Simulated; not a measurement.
# Charge state −1 of Zr_Si in SiC (P6_3mc)

Aim: the structure, spin and electronic states of Zr_Si in SiC (P6_3mc) with charge −1. The model is a cell of 108 host atoms with 1 Si taken out and 1 Zr put in.

Program: an electronic-structure code. Level of theory: plane-wave PAW DFT, r2SCAN; relaxation and single points of a defect supercell at fixed charge in a uniform background. Results are calculated unless marked as measured.

This is a report of a sequence of runs, with most program output left out.

**1. Set-up**

The cell holds 108 atoms: 53 Si, 54 C and 1 Zr. Cell: a = 9.236 Å, b = 9.236 Å, c = 15.108 Å, α = 90.0°, β = 90.0°, γ = 120.0°. It derives from SiC (space group P6_3mc). Nearest the centre at fractional (0.667, 0.667, 0.500): Zr101 at 0.00 Å, C71 at 1.89 Å, C107 at 1.89 Å, C59 at 1.89 Å, C104 at 1.89 Å, Si77 at 3.08 Å, Si53 at 3.08 Å, Si5 at 3.08 Å. The cell carries charge −1.

Screening for the image-charge correction: ε∞ = (7.09, 7.09, 7.35), ε0 = (10.43, 10.43, 10.95), computed on the host (DFPT, PBEsol, on the r2SCAN cell), and a cell off the functional's own equilibrium shifts the ionic part.

The cell's shortest repeat is 9.2 Å.

The run is spin-polarised, with the moment locked to 1 μB.

**2. Geometry, r2SCAN**

Each atom starts 0.05 Å or so off its site in a random direction: a symmetric start keeps its symmetry, and would miss off-centre moves and Jahn–Teller distortions. Forces are taken at one point at (¼, ¼, ¼). The cell holds 1 electron more than the neutral one, with a uniform background that keeps it neutral on the whole. The electron count is odd, so at least one spin is unpaired; this run locks the moment at 1 μB.

qm1_M1.relax/input.yaml

```yaml
crystal:
  lattice:
    - [3.07866498, 0.0, 0.0]
    - [-1.53933249, 2.66620208, 0.0]
    - [0.0, 0.0, 15.1078644]
  atoms:
    - { symbol: Si, position: [0.33333333, 0.66666667, 0.8329854] }
    - { symbol: Si, position: [0.66666667, 0.33333333, 0.3329854] }
    - { symbol: Si, position: [0.66666667, 0.33333333, 0.66650102] }
    - { symbol: Si, position: [0.33333333, 0.66666667, 0.16650102] }
    - { symbol: Si, position: [0.0, 0.0, 0.49972248] }
    - { symbol: Si, position: [0.0, 0.0, 0.99972248] }
    - { symbol: C, position: [0.0, 0.0, 0.87436694] }
    - { symbol: C, position: [0.0, 0.0, 0.37436694] }
    - { symbol: C, position: [0.33333333, 0.66666667, 0.70799668] }
    - { symbol: C, position: [0.66666667, 0.33333333, 0.20799668] }
    - { symbol: C, position: [0.66666667, 0.33333333, 0.54152848] }
    - { symbol: C, position: [0.33333333, 0.66666667, 0.04152848] }
  supercell: [3, 3, 1]
  defects: [{ substitution: { at: 100, symbol: Zr } }]
total_charge: -1
basis:
  ecutwfc: 500
  xc_grid: 2
hamiltonian:
  xc: r2scan
  pseudopotentials: { kind: paw, paw: { folder: soft_1 } }
kpoints:
  mp_grid: { grid: [1, 1, 1], shift: [0.25, 0.25, 0.25] }
magnetization:
  spin_polarized: true
  initial_magnetization: 1
  spin_locking: { lock_magnetization: hard }
scf:
  occupations: { method: fixed }
  max_iter: 80
output:
  forces: true
  charged_corrections:
    epsilon: [7.09, 7.09, 7.35]
    static_epsilon: [10.43, 10.43, 10.95]
relax:
  f_tol: 0.02
  max_steps: 80
  random_displacement: { amplitude: 0.05, seed: 2337 }
checkpoint:
  write: "../qm1_M1.relax.run"
  compress: false
  write_wavefunctions: true
  write_every: 100000
```

Command:

```sh
$ dft run input.yaml --threads 4 --pin off --max-ram 15073MiB --backend cpu --events-out ev --progress --plain --runs-dir out
```

Run time: 8.3 min. Hardware: 4 threads of Arm Neoverse V1, shared host; peak memory 5.4 GiB.

The steps of the relaxation:

```
step  energy less that of the first step (eV)  largest force component (eV/Å)
   1                                   0.0000                         10.4918
   2                                  -5.7394                          2.4275
   3                                  -6.6501                          0.2525
   4                                  -6.6664                          0.0410
   5                                  -6.6674                          0.0172
```

The atoms that moved most (Å, from the sites as typed, ahead of the random displacement, the mean shift of all atoms taken out):

```
atom      dx      dy      dz  length
C104  -0.010   0.013  -0.233   0.233
 C71  -0.179   0.106   0.091   0.227
 C59   0.003  -0.180   0.081   0.197
C107   0.150   0.085   0.079   0.190
Si62  -0.025   0.021  -0.058   0.066
Si98   0.010   0.018  -0.056   0.060
Si50  -0.006  -0.010  -0.057   0.058
Si63  -0.024   0.015   0.038   0.047
```

The largest force component ends at 0.0172 eV/Å, within the tolerance of 0.02 eV/Å. The energy fell by 6.67 eV, counted from the randomly displaced start.

Neighbours of Zr101 at the end:

```
atom  distance (Å)
 C71         2.086
C104         2.101
 C59         2.105
C107         2.108
Si65         3.081
Si77         3.088
Si53         3.097
Si62         3.106
 Si5         3.110
Si89         3.118
Si50         3.122
Si29         3.123
Si63         3.130
Si98         3.133
Si51         3.148
Si99         3.152
```

**3. Single point**

Defect states can disperse in a cell of this size, so the energy is taken again at a 2×2×2 shifted mesh, on the relaxed structure. This run also reports how far each state near the gap is spread, and the spin density at the nuclei.

The sampling is now a 2×2×2 shifted mesh.

qm1_M1.point/input.yaml

```yaml
crystal:
  checkpoint: "../qm1_M1.relax.run"
  host: checkpoint
total_charge: -1
basis:
  ecutwfc: 500
  xc_grid: 2
hamiltonian:
  xc: r2scan
  pseudopotentials: { kind: paw, paw: { folder: soft_1 } }
kpoints:
  mp_grid: { grid: [2, 2, 2], shift: [0.5, 0.5, 0.5] }
magnetization:
  spin_polarized: true
  initial_magnetization: 1
  spin_locking: { lock_magnetization: hard }
scf:
  occupations: { method: fermi_dirac, width: 0.01 }
  max_iter: 80
output:
  forces: true
  eigenvalues: true
  charged_corrections:
    epsilon: [7.09, 7.09, 7.35]
    static_epsilon: [10.43, 10.43, 10.95]
    defect_position: [0.666667, 0.666667, 0.499722]
  eigenstates: { localisation: true }
  populations: true
  efg: {}
  band_densities: [{ bands: [v1, v1] }, { bands: [c1, c1] }]
  write_density: true
  write_potential: true
  volumetric_format: npy
  elf: true
checkpoint:
  read: "../qm1_M1.relax.run"
  write: "../qm1_M1.point.run"
  compress: false
  write_wavefunctions: false
  write_every: 100000
```

Elapsed: 13 min, on 4 threads; peak memory 9.3 GiB.

Under r2SCAN at a 2×2×2 shifted mesh the largest force component on this structure is 0.24 eV/Å, so it isn't at rest in these settings.

From eigenstates.tsv, first k-point; energies on the run's zero. The participation number counts the atoms that a state is spread over, of 108; bands count from 0.

```
spin  band  energy (eV)  occupation  participation  largest share on  share
down   214        9.037        1.00           67.7              C104   0.05
down   215        9.065        1.00           72.1               C71   0.03
down   216        9.179        1.00           52.6              C104   0.09
down   217        9.227        1.00           34.8              C107   0.12
down   218        9.345        1.00           17.5               C59   0.16
down   219        9.378        1.00           24.1               C71   0.11
down   220       12.277        0.00           76.9             Zr101   0.06
down   221       12.350        0.00           84.9             Zr101   0.04
down   222       12.578        0.00           65.5             Zr101   0.08
down   223       12.643        0.00           68.6             Zr101   0.07
down   224       12.860        0.00           80.5             Zr101   0.06
  up   215        9.056        1.00           72.0               C71   0.03
  up   216        9.170        1.00           53.6              C104   0.08
  up   217        9.216        1.00           34.3              C107   0.12
  up   218        9.330        1.00           17.5               C59   0.15
  up   219        9.366        1.00           26.3               C71   0.10
  up   220       12.209        0.56           71.5             Zr101   0.06
  up   221       12.311        0.00           85.3             Zr101   0.04
  up   222       12.530        0.00           66.5             Zr101   0.07
  up   223       12.589        0.00           65.6             Zr101   0.08
  up   224       12.820        0.00           82.2             Zr101   0.05
  up   225       13.086        0.00           12.4             Zr101   0.27
```

Valence electrons by atom (Löwdin), nearest atoms first, with the excess over far atoms of the same element, which can also hold differences between inequivalent host sites (the log counts sites from 0):

```
 atom  distance from the centre (Å)  electrons  excess
Zr101                          0.05     10.948       -
 C107                          2.07      4.987   0.003
  C59                          2.08      4.987   0.004
  C71                          2.11      4.985   0.001
 C104                          2.13      4.991   0.008
 Si29                          3.08      2.958   0.008
 Si89                          3.09      2.957   0.008
  Si5                          3.10      2.958   0.008
```

The atoms' spheres hold 0.20 of the 1 μB, none over 0.03 μB.

Isotropic hyperfine couplings from the contact spin densities (Fermi contact term with core polarisation, no dipolar part), the largest:

```
atom  isotope  distance from the centre (Å)  contact spin density (e/Å³)  A (MHz)
 C33      13C                          4.78                        0.151     25.1
 C45      13C                          4.78                        0.150     25.0
 C47      13C                          4.74                        0.135     22.5
 C35      13C                          4.73                        0.134     22.3
 C23      13C                          3.61                        0.111     18.4
 C83      13C                          3.60                        0.106     17.7
 C95      13C                          3.61                        0.105     17.6
 C57      13C                          3.62                       0.0962     16.0
C105      13C                          3.62                       0.0928     15.5
 C69      13C                          4.78                       0.0849     14.1
```

Spin density in the ac plane at fractional y = 0.667, through the centre, with atoms of Si and C and Zr within 0.45 Å of it.

Values in units of 1e-2 e/Å³, 13 rows by 16 columns, each cell a mean:
```
 0.0  0.1  0.1  0.1  0.1  0.1  0.0  0.1  0.1  0.1  0.1  0.0  0.0  0.0  0.1  0.1
 0.1  0.0  0.0  0.0  0.1  0.2  0.1  0.0  0.0  0.0  0.1  0.1  0.0  0.0  0.0  0.1
 0.0  0.0  0.2  0.2  0.1  0.1  0.0  0.1  0.1  0.1  0.1  0.0  0.0  0.1  0.1  0.1
 0.0  0.0  0.0  0.1  0.1  0.0  0.0  0.1  0.1  0.1  0.1  0.0  0.0  0.1  0.1  0.1
 0.3  0.3  0.1  0.2  0.4  0.3  0.3  0.1  0.1  0.5  0.8  0.9  0.5  0.1  0.2  0.4
 0.4  0.1  0.0  0.0  0.2  0.3  0.2  0.1  0.1  0.4  1.0  1.2  0.6  0.1  0.0  0.3
 0.1  0.0  0.0  0.0  0.0  0.1  0.3  0.3  0.2  0.6  1.2  0.6  0.3  0.3  0.3  0.1
 0.1  0.1  0.0  0.0  0.0  0.1  0.1  0.1  0.1  0.2  0.4  0.1  0.1  0.1  0.1  0.0
 0.1  0.1  0.1  0.1  0.0  0.1  0.1  0.1  0.0  0.0 -0.1  0.1  0.1  0.1  0.0  0.0
 0.0  0.0  0.1  0.0  0.0  0.0  0.0  0.1  0.1  0.0  0.0  0.1  0.1  0.1  0.0  0.0
 0.1  0.1  0.0  0.1  0.1  0.1  0.1  0.0  0.0  0.1  0.1  0.2  0.1  0.0  0.1  0.1
 0.2  0.1  0.0  0.1  0.2  0.3  0.2  0.1  0.0  0.2  0.2  0.2  0.1  0.0  0.1  0.2
 0.1  0.0  0.0  0.0  0.1  0.1  0.0  0.0  0.0  0.1  0.1  0.1  0.0  0.0  0.1  0.1
```
Columns run along a (9.2 Å), rows up along c (15.1 Å). Atoms in or near the plane, at fractional coordinates: Si at (0.00, 0.50), Si at (0.00, 0.00), C at (0.00, 0.87), C at (0.00, 0.37), Si at (0.33, 0.50), Si at (0.33, 0.00), C at (0.33, 0.87), C at (0.33, 0.37), Zr at (0.66, 0.50), Si at (0.67, 0.00), C at (0.67, 0.87), C at (0.67, 0.36).

ELF in the ac plane at fractional y = 0.667, through the centre, with atoms of Si and C and Zr within 0.45 Å of it. It is the smooth field of the valence electrons, not physical close to the nuclei.

Values, 13 rows by 16 columns, each cell a mean:
```
0.65 0.48 0.24 0.30 0.54 0.66 0.54 0.30 0.24 0.46 0.64 0.60 0.39 0.22 0.38 0.59
0.44 0.76 0.41 0.54 0.71 0.39 0.71 0.56 0.40 0.74 0.47 0.59 0.70 0.34 0.68 0.61
0.38 0.42 0.36 0.39 0.41 0.38 0.41 0.39 0.36 0.41 0.39 0.40 0.41 0.35 0.40 0.40
0.05 0.38 0.74 0.67 0.23 0.04 0.24 0.67 0.75 0.38 0.05 0.11 0.53 0.77 0.55 0.11
0.07 0.33 0.58 0.54 0.23 0.06 0.22 0.52 0.57 0.34 0.09 0.15 0.45 0.59 0.44 0.13
0.21 0.46 0.53 0.53 0.37 0.19 0.38 0.51 0.47 0.24 0.38 0.29 0.31 0.54 0.49 0.30
0.35 0.53 0.54 0.58 0.43 0.36 0.43 0.54 0.29 0.57 0.56 0.68 0.33 0.42 0.56 0.37
0.70 0.61 0.20 0.34 0.71 0.68 0.70 0.34 0.19 0.46 0.60 0.57 0.35 0.17 0.50 0.72
0.50 0.73 0.43 0.57 0.69 0.46 0.70 0.55 0.44 0.75 0.48 0.61 0.70 0.37 0.68 0.61
0.09 0.23 0.49 0.42 0.16 0.09 0.16 0.41 0.45 0.25 0.21 0.20 0.31 0.48 0.32 0.12
0.08 0.49 0.84 0.77 0.31 0.06 0.31 0.77 0.83 0.48 0.09 0.16 0.65 0.85 0.66 0.17
0.10 0.24 0.40 0.36 0.18 0.09 0.18 0.36 0.40 0.24 0.10 0.13 0.31 0.41 0.31 0.12
0.31 0.64 0.67 0.70 0.53 0.28 0.53 0.69 0.67 0.64 0.31 0.40 0.70 0.66 0.71 0.39
```
Columns run along a (9.2 Å), rows up along c (15.1 Å). Atoms in or near the plane, at fractional coordinates: Si at (0.00, 0.50), Si at (0.00, 0.00), C at (0.00, 0.87), C at (0.00, 0.37), Si at (0.33, 0.50), Si at (0.33, 0.00), C at (0.33, 0.87), C at (0.33, 0.37), Zr at (0.66, 0.50), Si at (0.67, 0.00), C at (0.67, 0.87), C at (0.67, 0.36).

Electrostatic potential energy in the ac plane at fractional y = 0.667, through the centre, with atoms of Si and C and Zr within 0.45 Å of it. With pseudopotentials it is smooth inside the atoms' cores, unlike the true potential.

Ten even steps from '_' (-37 eV) to '@' (13 eV), each cell a mean:
```
----**%%@@@@##--------##@@@@%%**------++%%@@@@%%==--
**##@@@@@@@@@@%%****%%@@@@@@@@@@##**##%%@@@@@@@@%%##
__--%%@@@@@@%%==____++%%@@@@@@%%::__..**@@@@@@@@**..
::==%%%%####%%**::::**%%####%%%%==::--##%%####%%##--
@@@@@@%%##%%@@@@@@@@@@%%%%##%%@@@@@@@@@@%%####%%@@@@
@@@@@@@@@@@@@@@@@@@@@@@@@@@@@@@@@@@@@@@@@@@@@@@@@@@@
@@@@@@@@%%%%@@@@@@@@@@@@%%%%@@@@@@@@@@@@@@%%%%@@@@@@
@@@@%%%%####%%@@@@@@@@%%####%%@@@@@@@@@@%%####%%@@@@
@@@@@@%%##%%%%@@@@@@@@%%%%%%%%@@@@@@@@@@%%%%%%%%@@@@
@@@@@@@@@@@@@@@@@@@@@@@@@@@@@@@@@@@@@@@@@@@@@@@@@@@@
++##%%@@@@@@%%##++++##@@@@@@%%##++==++##@@@@@@@@%%**
++::++%%@@%%**--++==--##@@@@##::______::##@@@@##----
----**%%@@@@**------==%%@@@@##--______--##@@@@%%==--
**##@@@@@@@@@@%%****%%@@@@@@@@%%**++**%%@@@@@@@@%%##
__--%%@@@@@@%%==____++@@@@@@@@%%==::==%%@@@@@@@@**..
::++%%%%####%%++::::**%%####%%##::__..**%%####%%##--
@@@@@@%%##%%@@@@@@@@@@%%####%%@@%%##%%@@%%####%%@@@@
@@@@@@@@@@@@@@@@@@@@@@@@@@@@@@@@@@@@@@@@@@@@@@@@@@@@
@@@@@@@@%%%%@@@@@@@@@@@@%%%%@@@@@@@@@@@@@@%%%%@@@@@@
@@@@%%######%%@@@@@@@@%%####%%@@@@@@@@@@%%####%%@@@@
@@@@@@%%##%%%%@@@@@@@@%%%%##%%@@@@@@@@@@%%##%%%%@@@@
@@@@@@@@@@@@@@@@@@@@@@@@@@@@@@@@@@@@@@@@@@@@@@@@@@@@
++##%%@@@@@@%%##++++##@@@@@@@@%%**++**%%@@@@@@@@%%**
++::++%%@@%%**--====--##%%@@%%++--++--==%%@@@@##==--
```
Columns run along a (9.2 Å; values clipped at the 3rd and 97th percentile), rows up along c (15.1 Å). Atoms in or near the plane, at fractional coordinates: Si at (0.00, 0.50), Si at (0.00, 0.00), C at (0.00, 0.87), C at (0.00, 0.37), Si at (0.33, 0.50), Si at (0.33, 0.00), C at (0.33, 0.87), C at (0.33, 0.37), Zr at (0.66, 0.50), Si at (0.67, 0.00), C at (0.67, 0.87), C at (0.67, 0.36).

**4. A faulty input**

The same state is set up once more, with less care.

qm1_M1.try0/input.yaml

```yaml
crystal:
  lattice:
    - [9.23599493, 0.0, 0.0]
    - [-4.61799746, 7.99860624, 0.0]
    - [0.0, 0.0, 15.1078644]
  atoms:
    - { symbol: Si, position: [0.11120994, 0.22078035, 0.83266788] }
    - { symbol: Si, position: [0.22165372, 0.11181848, 0.33249451] }
[... 2 atom lines left out ...]
    - { symbol: Si, position: [0.00288, 0.00170519, 0.50050035] }
[... 23 atom lines left out ...]
    - { symbol: Si, position: [0.00158127, 0.66848761, 0.50007587] }
[... 21 atom lines left out ...]
    - { symbol: Si, position: [0.55401702, 0.44131025, 0.66816338] }
[... 1 atom line left out ...]
    - { symbol: Si, position: [0.33110715, 0.32971135, 0.50051289] }
[... 5 atom lines left out ...]
    - { symbol: C, position: [0.54429414, 0.42170103, 0.54675163] }
[... 11 atom lines left out ...]
    - { symbol: C, position: [0.54242814, 0.79073189, 0.54743582] }
[... 5 atom lines left out ...]
    - { symbol: Si, position: [0.66438041, 0.00302182, 0.50042784] }
[... 11 atom lines left out ...]
    - { symbol: Si, position: [0.66462211, 0.33122637, 0.50010267] }
[... 9 atom lines left out ...]
    - { symbol: Si, position: [0.89120827, 0.77871791, 0.66807499] }
[... 1 atom line left out ...]
    - { symbol: Zr, position: [0.66324456, 0.66808581, 0.49788132] }
[... 2 atom lines left out ...]
    - { symbol: C, position: [0.66605013, 0.66800843, 0.3588261] }
[... 2 atom lines left out ...]
    - { symbol: C, position: [0.91014003, 0.78819196, 0.5466378] }
    - { symbol: C, position: [0.77767359, 0.8881845, 0.04091234] }
  host:
    repeats: [3, 3, 1]
    atoms:
      - { symbol: Si, position: [0.33333333, 0.66666667, 0.8329854] }
      - { symbol: Si, position: [0.66666667, 0.33333333, 0.3329854] }
      # ... 10 more atoms of the perfect host
total_charge: -1
basis:
  ecutwfc: 500
  xc_grid: 2
hamiltonian:
  xc: r2scan
  pseudopotentials: { kind: paw, paw: { folder: soft_1 } }
kpoints:
  mp_grid: { grid: [1, 1, 1], shift: [0.25, 0.25, 0.25] }
magnetization:
  spin_polarized: true
  initial_magnetization: 1
  spin_locking: { lock_magnetization: hard }
scf:
  occupations: { method: fixed }
  max_iter: 60
output:
  forces: true
  eigenvalues: true
  charged_correction:
    epsilon: [7.09, 7.09, 7.35]
    static_epsilon: [10.43, 10.43, 10.95]
    defect_position: [0.666667, 0.666667, 0.499722]
```

Elapsed: 0.03 s, on 4 threads; peak memory 0.023 GiB.

The program refused the input before any cycle.

The program's message: “Error: YAML parse error: error: line 149 column 3: unknown field `charged_correction`, expected one of write_density, write_potential, write_potential_components, volumetric_format, write_bands, fatba …”

A key was misspelt on purpose.

What was changed: output.charged_corrections = "charged_correction" (was "charged_corrections").

From the caveats of place-levels on the r2SCAN run of this state at a 2×2×2 shifted mesh, each cut to its opening words:

- charge −1 (1 μB): it parts from the run at its places by a charge that spreads by about 2.7 Å along one vector (1.4 Å or more is wide), by its potential at epsilon [7.09, 7.09, [...]
- charge −1 (1 μB): a band-filling correction moves a carrier to the host's band edge, which changes its energy by -0.274 eV
- charge −1 (1 μB): its alignment with the host at atomic sites is doubtful: the mean over the far sites moves by -0.0557 eV from their farther parts to their nearer, more than [...]
- charge −1 (1 μB): the host's ions (past the first shell or, of a walk that freed a part, those that it held) aren't shown at rest: they stand up to 0.063 Å off their sites, 1.70 [...]
- charge −1 (1 μB): its sublattices stand up to 0.0144 Å off the host's, which by the two runs' forces adds about +0.01 eV to its energy against the host's, and moves the band [...]
- charge −1 (1 μB): its moments are held at its close (magnetization.spin_locking), by a field of 0.019 eV a Bohr magneton, and its energy and levels are of the state that this [...]
- charge −1 (1 μB): flagged: stability check not made

**5. Outcome**

| Item | Value |
| --- | --- |
| charge | −1 |
| total moment | 1.00 μB, locked in the input |
| energy gained in the first finished relaxation of this state as set up | 6.67 eV, from the randomly displaced start |
| largest displacement from the ideal sites | 0.23 Å |
| neighbours of Zr101 | C 2.09, C 2.10, C 2.10, C 2.11, Si 3.08, Si 3.09, Si 3.10, Si 3.11, Si 3.11, Si 3.12, Si 3.12, Si 3.12, Si 3.13, Si 3.13 Å |
| move of Zr101 off its site | 0.05 Å |
| states at the filling edge | filled in part |

**Reading.** At charge −1 the cell relaxes by 6.67 eV from its start (a figure that depends in part on that start) in its first finished relaxation; after the last one (r2SCAN) atoms stand up to 0.23 Å from the ideal sites. place-levels (r2SCAN) holds charge −1 at 1 μB, and puts (0/−1) at 2.41 eV (with band filling) above the valence top, with a gap of 2.37 eV. The energy fell by 6.667 eV from the randomly displaced start; against the sites as typed, C104 ends farthest off, by 0.23 Å, once the mean shift is taken out. Against a neutral run at the same places, place-levels reads the difference in charge as wide (2.70 Å where it is widest against the cell, wide from 1.39 Å); the carrier so read can be that of either run. Under r2SCAN at a 2×2×2 shifted mesh, some levels at the filling edge are filled in part, under a smearing of 0.01 eV. Under r2SCAN at a 2×2×2 shifted mesh, the place-levels run that reads this state adds a band-filling term of -0.27 eV, which it does where it finds carriers beyond a band edge of the host. Under r2SCAN the spin or a carrier reads as spread out; as far as it is, those hyperfine couplings shrink as the cell grows and aren't those of a centre alone. What this leaves open: r2SCAN makes the gap too small and tends to spread out bound carriers; force components of up to 0.24 eV/Å remain in a run at the final settings.

[Logs are printed without paths, hosts, clocks, repeated set-up lines and the standing remarks that a program may print on its own settings, such as how far it seeks lower states.]

[Hosts, paths, dates, database ids (printed as entryN), source tags and the programs' standing remarks are cut or masked in the printed files.]

[A defect's name tells the site on which it was built; relaxed atoms can leave that site.]

[For some hosts the program warned that the k-mesh of the response run may be too coarse for force constants and the static dielectric constant; such warnings are not shown here.]
